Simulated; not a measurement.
**SrC2 (I4/mmm): phonon inputs changed**

Aim: a phonon run on SrC2 (I4/mmm) at the usual settings, then tests of other inputs against it.

Program: an electronic-structure code. Level of theory: DFT LDA, scalar-relativistic, plane waves, PAW. Results are calculated unless marked as measured.

### 1. Starting point

The structure is tetragonal, space group I4/mmm (No. 139). Conventional cell: a = 3.991 Å, b = 3.991 Å, c = 6.684 Å, α = 90.00°, β = 90.00°, γ = 90.00°. Nearest to Sr lie 10 C at 2.72 to 2.89 Å. Nearest to C lie 1 C at 1.25 Å and 5 Sr at 2.72 to 2.89 Å. Farther neighbours are not listed.

### 2. Linear response at the zone centre

The cell comes from relaxations at this level that are not shown. The zone centre comes first: it holds the modes that light can see, as far as symmetry allows. The response to a homogeneous field gives the Born charges and the dielectric tensor, and its change with displacement the Raman tensors.

input.yaml reads:

```yaml
crystal:
  lattice:
    - [-1.9957096244, 1.9957096244, 3.3421580975]
    - [1.9957096244, -1.9957096244, 3.3421580975]
    - [1.9957096244, 1.9957096244, -3.3421580975]
  atoms:
    - { symbol: Sr, position: [0.0, 0.0, 0.0] }
    - { symbol: C, position: [0.4063730015, 0.4063730015, 0.0] }
    - { symbol: C, position: [0.5936269985, 0.5936269985, 0.0] }
kpoints:
  mp_grid: { grid: [12, 12, 12] }
hamiltonian:
  xc: lda
scf:
  occupations: { method: fixed }
output:
  eigenvalues: true
phonons:
  method: dfpt
  dielectric: true
  rigid_motions: translations
  raman: true
```

Run with:

```console
$ dft run input.yaml --threads 4 --pin off --max-ram 7168MiB --backend cpu --events-out ev --progress --plain --runs-dir out
```

Numbers of over 12 decimals in the logs are rounded to 6 here.

The program printed:

```text
Engine: dft, aarch64-unknown-linux-gnu
Pseudopotentials: kind: paw
Pseudopotential: Sr, paw, valence charge 10, recommended cutoff 420 eV (normal), Sr.paw
Pseudopotential: C, paw, valence charge 4, recommended cutoff 420 eV (normal), C.paw
Functional definition: SPW92
  exchange = slater_x
  correlation = pw_c
Crystal: 3 atoms, lattice volume = 53.245 Å³
Basis set: ecut = 420 eV, 1039 PW (Γ), exchange–correlation on 60×60×60 points (8 copies of the dense FFT grid, shifted against one another)
Bands: 13, of which v1, the nominal top of the filled ones, is band 9 counted from 1 (8 counted from 0)
Symmetry: 16 space group operations
k-points: 476 of 1728 (irreducible under 2 space group operations, time reversal used)
Non-local potential: Sr, projectors of the file, l = 0: 3, l = 1: 2, l = 2: 2
Non-local potential: C, projectors of the file, l = 0: 2, l = 1: 2, l = 2: 1
PAW form: soft (Blöchl's): semilocal exchange-correlation on the pseudo side does not see the compensation charge
PAW frozen core: Sr, regenerated for the run's functional, and the local potential with it (the file was generated under x = pbe(κ = 0.804, μ = 0.219515), c = pbe(β = 0.066725))
PAW frozen core: C, regenerated for the run's functional, and the local potential with it (the file was generated under x = pbe(κ = 0.804, μ = 0.219515), c = pbe(β = 0.066725))
PAW one-centre angular grid: Sr, 110 points (default); XC on 64 Gauss nodes
PAW one-centre angular grid: C, 110 points (default); XC on 64 Gauss nodes
Initial density: superposition of atomic densities (neutral atoms: chi_scale 0, normalization atom), corrected by the library's trained network
Initial wavefunctions: pseudopotential atomic-orbital guess
Functional: x = slater, c = lda
SCF iter   1: F=—  HF=-3929.949249 eV  |F-HF|=—  |Δ(HF+E_count)|=         —  Δρ=6.40e-3  dr2=1.87e-2  ethr=1.77e-3  ⟨swp⟩=5.1  Hψ=36305  notcnv=0  defer=690
preconditioner: auto → none  [insulator: Δε(μ)=1.191 eV  Ē_g=13.725 eV  n_scr=14 (ndim 8)  ℏωp=20.4 eV  f_vac=0.000  ε∞_Penn≈3.2]
SCF iter   2: F=—  HF=-3929.943019 eV  |F-HF|=—  |Δ(HF+E_count)|=   6.23e-3  Δρ=2.68e-3  dr2=1.47e-3  ethr=1.04e-4  ⟨swp⟩=2.1  Hψ=12928  notcnv=0  defer=949
SCF iter   3: F=—  HF=-3929.942521 eV  |F-HF|=—  |Δ(HF+E_count)|=   4.98e-4  Δρ=9.93e-4  dr2=2.76e-4  ethr=8.19e-6  ⟨swp⟩=2.4  Hψ=9309  notcnv=0  defer=949
SCF iter   4: F=—  HF=-3929.942420 eV  |F-HF|=—  |Δ(HF+E_count)|=   1.01e-4  Δρ=1.30e-4  dr2=9.32e-6  ethr=1.53e-6  ⟨swp⟩=2.0  Hψ=8072  notcnv=0  defer=747
SCF iter   5: F=—  HF=-3929.942418 eV  |F-HF|=—  |Δ(HF+E_count)|=   2.43e-6  Δρ=2.17e-5  dr2=2.61e-7  ethr=5.18e-8  ⟨swp⟩=2.6  Hψ=10890  notcnv=0  defer=91
SCF iter   6: F=—  HF=-3929.942418 eV  |F-HF|=—  |Δ(HF+E_count)|=   3.17e-7  Δρ=4.11e-6  dr2=4.06e-9  ethr=1.45e-9  ⟨swp⟩=2.1  Hψ=9340  notcnv=0  defer=19
SCF iter   7: F=-3929.942418 eV  HF=-3929.942418 eV  |F-HF|=2.18e-11  |Δ(HF+E_count)|=   1.55e-9  Δρ=5.16e-7  dr2=8.12e-11  ethr=1.00e-12  ⟨swp⟩=9.3  Hψ=50153  notcnv=0
SCF 1 converged in 7 iterations: F = -3929.942418 eV  dr2 = 8.12e-11
  greatest PAW one-centre occupation: 0.987 electrons in one spin orbital (limit 2), on the Sr atom at site 0 (counted from 0), in its partial waves of l = 0
NSCF: frozen V_eff on 2 k-points
DFPT response loops at Γ: preconditioner auto → none (the input reference at scf.mixing.eps_inf says where Resta's filter doesn't serve); β = 0.50; Broyden in place of MSR1
── the response to a field inside a basis, on 12×12×12 k-points: an SCF that follows is theirs, and a resumed run solves both again ──
Bands: 10, of which v1, the nominal top of the filled ones, is band 9 counted from 1 (8 counted from 0)
k-points: 159 of 1728
Initial density: handed on by an earlier stage of this run
Initial wavefunctions: pseudopotential atomic-orbital guess (no wavefunctions were taken with the density)
Eigensolver: Dense (159 Hₖ)
SCF iter   1: F=—  HF=-3929.943900 eV  |F-HF|=—  |Δ(HF+E_count)|=         —  Δρ=2.64e-4  dr2=6.44e-6  ethr=1.00e-1
preconditioner: auto → none  [insulator: Δε(μ)=1.335 eV  Ē_g=11.549 eV  n_scr=14 (ndim 8)  ℏωp=20.4 eV  f_vac=0.000  ε∞_Penn≈4.1]
SCF iter   2: F=—  HF=-3929.943901 eV  |F-HF|=—  |Δ(HF+E_count)|=   1.06e-6  Δρ=1.27e-4  dr2=1.45e-6  ethr=3.58e-8
SCF iter   3: F=—  HF=-3929.943902 eV  |F-HF|=—  |Δ(HF+E_count)|=   6.30e-7  Δρ=3.27e-5  dr2=3.79e-7  ethr=8.07e-9
SCF iter   4: F=—  HF=-3929.943902 eV  |F-HF|=—  |Δ(HF+E_count)|=   8.36e-8  Δρ=2.50e-6  dr2=1.21e-9  ethr=2.10e-9
SCF iter   5: F=-3929.943902 eV  HF=-3929.943902 eV  |F-HF|=2.73e-12  |Δ(HF+E_count)|=  1.06e-10  Δρ=1.75e-7  dr2=8.81e-12  ethr=6.73e-12
SCF 1 converged in 5 iterations: F = -3929.943902 eV  dr2 = 8.81e-12
DFPT response loops at Γ: mixed as the last ones told, above
DFPT response loops at Γ: mixed as the last ones told, above
SCF converged after 7 iterations
Free energy (F): -3929.942418 eV
Harris-Foulkes:  -3929.942418 eV  (|F-HF|=2.18e-11)
Internal energy: -3929.942418 eV  (E = F + TS)
E sigma→0 (E₀):  -3929.942418 eV
Fermi energy:    5.107367 eV
--- Per-component energies (eV) ---
  E_band       = -102.509054
  E_kinetic    = 419.847326
  E_local      = -877.858267  (includes V_loc(G=0)·N_el)
  E_nonlocal   = 264.868992
  E_hartree    = 213.206143
  E_xc         = -265.413769
  E_vxc        = -278.302302  (∫ρ·V_xc dr)
  E_paw        = -2779.848717  (= ΣΔE_a)
  E_vpaw       = -57.477085  (= ΣTr[D̂ρ^β])
  E_aug_tail   = 0.000014  (compensation charges beyond the density's cutoff)
  E_ewald      = -905.163940
  E_core_change = 0.419800  (= ΣΔE_core)
  E_smearing   = -0.000000  (= −TS)
  E_closure    = -0.000000  (closes the sum)
  Σ components = -3929.942418   (vs F -3929.942418, Δ=0.00e0)
--- Band table (eV; the first three rows and the last of 476) ---
  k-point 0: bands = [... 5 lower, 2.7291, 2.9196, 4.2023, 4.2023, 8.4347, 8.4347, 9.5300, 10.6625]
  k-point 1: bands = [... 5 lower, 2.7003, 2.8532, 4.0329, 4.1535, 8.2263, 8.7242, 9.8080, 10.9361]
  k-point 2: bands = [... 5 lower, 2.5832, 2.7063, 3.8335, 4.0482, 7.7418, 9.5128, 10.5728, 11.4016]
  k-point 475: bands = [... 5 lower, 1.4843, 3.8239, 3.8239, 5.0781, 8.2331, 11.3468, 11.9908, 11.9908]
--- Phonons (Γ-DFPT): 4 representative perturbations + reference, on 476 of 1728 k-points (Σ response iterations 12) ---
  k mesh reduced under 2 symmetry operations, with k and −k counted as one. Each operation leaves every solved perturbation unchanged. A smaller set is not considered because the run solves the response to a homogeneous field
  ASR residual: 6.536e-4 → 0.000e0 eV/Å²; symmetrization residual: 1.620e-6 eV/Å²
  ASR residual per site (eV/Å²): 6.54e-4 1.14e-4 1.14e-4
  Γ frequencies (cm⁻¹): 0.00 0.00 0.00 206.76 206.76 244.94 244.94 253.70 1891.61
  ε∞ (high-frequency dielectric tensor):
        3.556766     0.000000     0.000000
        0.000000     3.556766     0.000000
        0.000000     0.000000     4.325345
  ε⁰ (static dielectric tensor: ions relaxed, cell fixed):
       10.367297     0.000000     0.000000
        0.000000    10.367297    -0.000000
        0.000000    -0.000000     7.850555
  ε⁰ − ε∞ (ionic part):
        6.810532     0.000000    -0.000000
        0.000000     6.810532    -0.000000
       -0.000000    -0.000000     3.525210
  softest optical mode at Γ: 206.76 cm⁻¹; the repairs (sum rule, projections) moved no ω² at Γ by more than (1.70 cm⁻¹)²
  Born effective charges Z* (e; rows j = field, columns β = displacement):
    site 0:
         2.43710    0.00000    0.00000
         0.00000    2.43710    0.00000
        -0.00000   -0.00000    2.15145
    site 1:
        -1.21855   -0.00000    0.00000
        -0.00000   -1.21855   -0.00000
        -0.00000    0.00000   -1.07572
    site 2:
        -1.21855    0.00000   -0.00000
         0.00000   -1.21855   -0.00000
         0.00000    0.00000   -1.07572
  Z* charge neutrality: 7.193e-4 e pre-enforcement
  solved inside a basis spanned on kpoints, on 12×12×12 k-points: ε∞ is read to err by 1.1e-2, Z* by 1.1e-2 e (field_mesh: kpoints solves on kpoints); Z* is corrected for what the basis lacks
  Raman tensors (in the event stream and the table raman_tensors.tsv): an entry may err by 9.6e-3 Å², one of the second-order susceptibility by 2.0e-19 pm/V (basis, points and sum rule); their sum over the sites missed zero by 1.554e-15 Å² ahead of its enforcement
  optical modes at Γ without the LO–TO term, one row a degenerate level:
      ω (cm⁻¹)  modes    IR ((D/Å)²/amu)  static Raman (Å⁴/amu)  depolarisation
        206.76      2            14.5363                 0.0000               —
        244.94      2             0.0000                43.0346           0.750
        253.70      1             5.6642                 0.0000               —
       1891.61      1             0.0000              2457.4249           0.134
  optical modes at Γ + LO–TO along q̂ = [1.0000, 0.0000, 0.0000]:
      ω (cm⁻¹)  modes    IR ((D/Å)²/amu)  static Raman (Å⁴/amu)  depolarisation
        206.76      1             7.2682                 0.0000               —
        244.94      2             0.0000                43.0346           0.750
        253.70      1             5.6642                 0.0000               —
        352.99      1             7.2682                 0.0000               —
       1891.61      1             0.0000              2457.4249           0.134
  optical modes at Γ + LO–TO along q̂ = [0.0000, 1.0000, 0.0000]:
      ω (cm⁻¹)  modes    IR ((D/Å)²/amu)  static Raman (Å⁴/amu)  depolarisation
        206.76      1             7.2682                 0.0000               —
        244.94      2             0.0000                43.0346           0.750
        253.70      1             5.6642                 0.0000               —
        352.99      1             7.2682                 0.0000               —
       1891.61      1             0.0000              2457.4249           0.134
  optical modes at Γ + LO–TO along q̂ = [0.0000, 0.0000, 1.0000]:
      ω (cm⁻¹)  modes    IR ((D/Å)²/amu)  static Raman (Å⁴/amu)  depolarisation
        206.76      2            14.5363                 0.0000               —
        244.94      2             0.0000                43.0346           0.750
        341.79      1             5.6642                 0.0000               —
       1891.61      1             0.0000              2457.4249           0.134
```

Wall time 2.4 min (4 threads of Arm Neoverse V1, shared host); peak memory 1.5 GiB.

Reading the cycles: dr2 is the Hartree energy of the density residual (eV), the measure of convergence; HF is the Harris–Foulkes estimate of the energy, which meets the free energy F at convergence.

This step gave:

* gap on the k-mesh: 1.276 eV
* volume per atom: 17.75 Å³
* sum-rule residual before enforcement: 6.54e-4 eV/Å²
* miss of the charge sum rule: 7.19e-4 e
* estimated error of the dielectric tensor: 0.01100
* estimated error of the Born charges: 0.01091 e
* point group: 4/mmm
* highest optical mode at the zone centre (no LO-TO term): 1892 cm⁻¹
* lowest optical zone-centre mode: 206.8 cm⁻¹
* mean high-frequency dielectric constant: 3.813
* largest Born charge (third of the trace): 2.342 e
* mean static dielectric constant: 9.528
* top of the zone-centre spectrum with the field: 1892 cm⁻¹

Without the LO-TO term. Patterns of degenerate modes are one choice out of their space. Modes at Γ, with each element's share of the kinetic energy:

```tsv
mode	frequency (cm⁻¹)	symmetry	Sr %	C %
1	0.0	acoustic	78	22
2	0.0	acoustic	78	22
3	0.0	acoustic	78	22
4	206.8	Eu	22	78
5	206.8	Eu	22	78
6	244.9	Eg	0	100
7	244.9	Eg	0	100
8	253.7	A2u	22	78
9	1891.6	A1g	0	100
```

Displacements in mode 5 (206.8 cm⁻¹), the largest set to 1:
```
Sr1  0.00 -0.27  0.00
C2   0.00  1.00  0.00
C3   0.00  1.00  0.00
```

Displacements in mode 9 (1891.6 cm⁻¹), the largest set to 1:
```
Sr1  0.00  0.00  0.00
C2   0.00  0.00 -1.00
C3   0.00  0.00  1.00
```

Before it was imposed, the acoustic sum rule was missed by 6.5e-4 eV/Å² and the charge sum rule by 7.2e-4 e. Small misses are needed for a sound result but don't prove that mesh and cutoff are converged. The lowest optical mode is real, 207 cm⁻¹.

### 3. Response at finite wavevector

Stability and thermal properties need the whole zone. Linear response on a 2×2×2 q mesh gives force constants as far as a supercell of that size would, and the tensors from the zone-centre run are typed in so that the long-range dipole term is interpolated apart.

input.yaml, the sections that differ from step 2:

```yaml
phonons:
  method: dfpt
  qmesh: [2, 2, 2]
  temperatures: { t_max: 1000, t_step: 50 }
  qpath:
    path:
      - [[0.0, 0.0, 0.0], [0.0, 0.0, 0.5], [0.25, 0.25, 0.25], [0.0, 0.5, 0.0], [0.0, 0.0, 0.0], [0.5, 0.5, -0.5], [0.33914166, 0.66085834, -0.33914166]]
      - [[-0.33914166, 0.33914166, 0.33914166], [0.0, 0.0, 0.0]]
      - [[0.0, 0.0, 0.5], [-0.17828333, 0.17828333, 0.5]]
      - [[0.5, 0.5, -0.17828333], [0.5, 0.5, -0.5]]
    npoints: 10
  non_analytic_term:
    high_frequency_dielectric_tensor: [[3.5568, 0.0, 0.0], [0.0, 3.5568, 0.0], [0.0, 0.0, 4.3253]]
    born_effective_charges:
      - { species: Sr, tensor: [[2.4371, 0.0, 0.0], [0.0, 2.4371, 0.0], [0.0, 0.0, 2.1514]] }
      - { species: C, tensor: [[-1.2185, 0.0, 0.0], [0.0, -1.2185, 0.0], [0.0, 0.0, -1.0757]] }
      - { species: C, tensor: [[-1.2185, 0.0, 0.0], [0.0, -1.2185, 0.0], [0.0, 0.0, -1.0757]] }
    source: "zone-centre run at this cell"
# crystal, kpoints, hamiltonian, scf, output: as in step 2
```

The program printed:

```text
Warning: phonons: the dynamical matrix that this run interpolates holds no multipole term above the dipole-dipole one, and a site of this crystal is no centre of inversion, so its interpolated transverse optical and acoustic branches and sound speeds can stay off near Gamma, and the density of states and the thermodynamics with them. What a run solves at a wave vector of phonons.qpoints, Gamma apart, where the deck admits one, is free of this, and under fd what a larger phonons.supercell samples
[...]
Crystal: 3 atoms, lattice volume = 53.245 Å³
Basis set: ecut = 420 eV, 1039 PW (Γ), exchange–correlation on 60×60×60 points (8 copies of the dense FFT grid, shifted against one another)
Bands: 13, of which v1, the nominal top of the filled ones, is band 9 counted from 1 (8 counted from 0)
Symmetry: 16 space group operations
k-points: 163 of 1728
[...]
SCF iter   1: F=—  HF=-3929.949248 eV  |F-HF|=—  |Δ(HF+E_count)|=         —  Δρ=6.39e-3  dr2=1.85e-2  ethr=1.77e-3  ⟨swp⟩=5.1  Hψ=12413  notcnv=0  defer=239
[...]
SCF iter   9: F=-3929.942418 eV  HF=-3929.942418 eV  |F-HF|=2.73e-12  |Δ(HF+E_count)|=  9.09e-13  Δρ=3.86e-8  dr2=1.19e-12  ethr=1.00e-12  ⟨swp⟩=6.2  Hψ=8916  notcnv=0
SCF 1 converged in 9 iterations: F = -3929.942418 eV  dr2 = 1.19e-12
[...]
NSCF: frozen V_eff on 163 k-points
[...]
DFPT response loops at q = (0, 0, 0) (fractional): preconditioner auto → none (the input reference at scf.mixing.eps_inf says where Resta's filter doesn't serve); β = 0.50; Broyden in place of MSR1
[...]
SCF converged after 9 iterations
Free energy (F): -3929.942418 eV
[...]
Internal energy: -3929.942418 eV  (E = F + TS)
E sigma→0 (E₀):  -3929.942418 eV
Fermi energy:    5.107370 eV
[...]
--- Band table (eV; the first three rows and the last of 163) ---
  k-point 0: bands = [... 5 lower, 2.7291, 2.9196, 4.2023, 4.2023, 8.4347, 8.4347, 9.5300, 10.6625]
  k-point 1: bands = [... 5 lower, 2.7003, 2.8532, 4.0329, 4.1535, 8.2263, 8.7242, 9.8080, 10.9361]
  k-point 2: bands = [... 5 lower, 2.5832, 2.7063, 3.8335, 4.0482, 7.7418, 9.5128, 10.5728, 11.4016]
  k-point 162: bands = [... 5 lower, 1.4843, 3.8239, 3.8239, 5.0781, 8.2331, 11.3468, 11.9908, 11.9908]
--- Phonons (Γ-DFPT): 4 representative perturbations + reference (Σ response iterations 12) ---
  ASR residual: 3.703e-5 → 0.000e0 eV/Å²; symmetrization residual: 8.783e-7 eV/Å²
  ASR residual per site (eV/Å²): 3.70e-5 3.12e-5 3.12e-5
  Γ frequencies (cm⁻¹): 0.00 0.00 0.00 206.76 206.76 244.94 244.94 253.70 1891.61
--- Phonons (arbitrary-q DFPT): 4 irreducible q on the 2×2×2 mesh ---
  q = [0.0000, 0.0000, 0.0000] (star 1, of the zone-centre solve; hermiticity 2.19e-8, symmetrization 2.09e-16): -0.00 -0.00 0.00 206.76 206.76 244.94 244.94 253.70 1891.61
  q = [0.0000, 0.0000, -0.5000] (star 2, 4 solved perturbations in 1512 linear systems a pass and spin channel, the states on 476 of 1728 k-point pairs; hermiticity 3.13e-8, symmetrization 8.15e-15): -130.44 60.14 103.47 134.32 219.41 256.80 283.33 291.31 1894.24
  q = [0.0000, -0.5000, 0.0000] (star 4, 6 solved perturbations on 476 of 1728 k-point pairs; hermiticity 2.81e-8, symmetrization 3.22e-15): 96.82 103.27 135.90 161.92 234.75 244.68 244.82 311.75 1892.75
[...]
sum rule: each row above includes the acoustic sum rule's correction from the zone centre's row sums; it moved no ω² by more than (0.84 cm⁻¹)²
  mesh force constants: q→R imaginary residual 1.49e-18; ASR residual 3.703e-5 → 0.000e0 eV/Å²; symmetrization residual 2.842e-14 eV/Å²
  interpolated dispersion: 95 rows × 9 modes
  density of states and harmonic sums: on the 18×18×22 q-mesh, interpolated from the force constants of a 2×2×2 supercell (with the dipole–dipole term of supplied tensors)
  largest difference from the sums on the solved wave vectors: F 3.61e-2 eV, S 5.34e-5 and C_V 1.71e-5 eV/K
  zero-point energy: 0.204792 eV/cell   skipped modes (ω ≤ 0): 834, of them read as no rigid motion or as one in doubt: 831 (4.254e-1 modes/cell left out, lowest -130.44 cm⁻¹)   left out of the sums: 4.73e-2 of the cell's modes: C_V's classical limit lies that fraction below 3 k_B per atom; for a crystal, a wire or a layer, F and S can be off by more, and a phonons.interpolated_qmesh denser along its periods is the remedy for the sampling
```

Run time: 86 s. Hardware: 4 threads; peak memory 1 GiB.

Numbers from this step:

| Property | Result |
| --- | --- |
| sum-rule residual before enforcement | 3.70e-5 eV/Å² |
| lowest frequency on the path | -130.4 cm⁻¹ |
| highest frequency on the path or at a solved wavevector | 1898 cm⁻¹ |
| lowest mode on the q mesh (acoustic modes at Γ apart) | -130.4 cm⁻¹ |

Frequencies (cm⁻¹) solved at each irreducible wavevector; negative means imaginary. Frequencies by wavevector, by row:

```tsv
q in reciprocal lattice units	star	mode 1	mode 2	mode 3	mode 4	mode 5	mode 6	mode 7	mode 8	mode 9
0 0 0	1	0	0	0	206.8	206.8	244.9	244.9	253.7	1892
0 0 -0.5	2	-130.4	60.1	103.5	134.3	219.4	256.8	283.3	291.3	1894
0 -0.5 0	4	96.8	103.3	135.9	161.9	234.8	244.7	244.8	311.8	1893
-0.5 -0.5 -0.5	1	31	31	72	72	119.8	249	249	261.3	1898
```

Symmetry leaves 4 wavevectors to solve. The lowest mode among them, the acoustic zeros apart, lies at q = (0, 0, -0.5) and is imaginary, 130.4i cm⁻¹, so the energy falls along it.

(Continued in part 2 of 3.)

[Logs are printed without paths, hosts, clocks, repeated set-up lines and the standing remarks that a program may print on its own settings, such as how far it seeks lower states.]

[Hosts, paths, dates, database ids (printed as entryN), source tags and the programs' standing remarks are cut or masked in the printed files.]
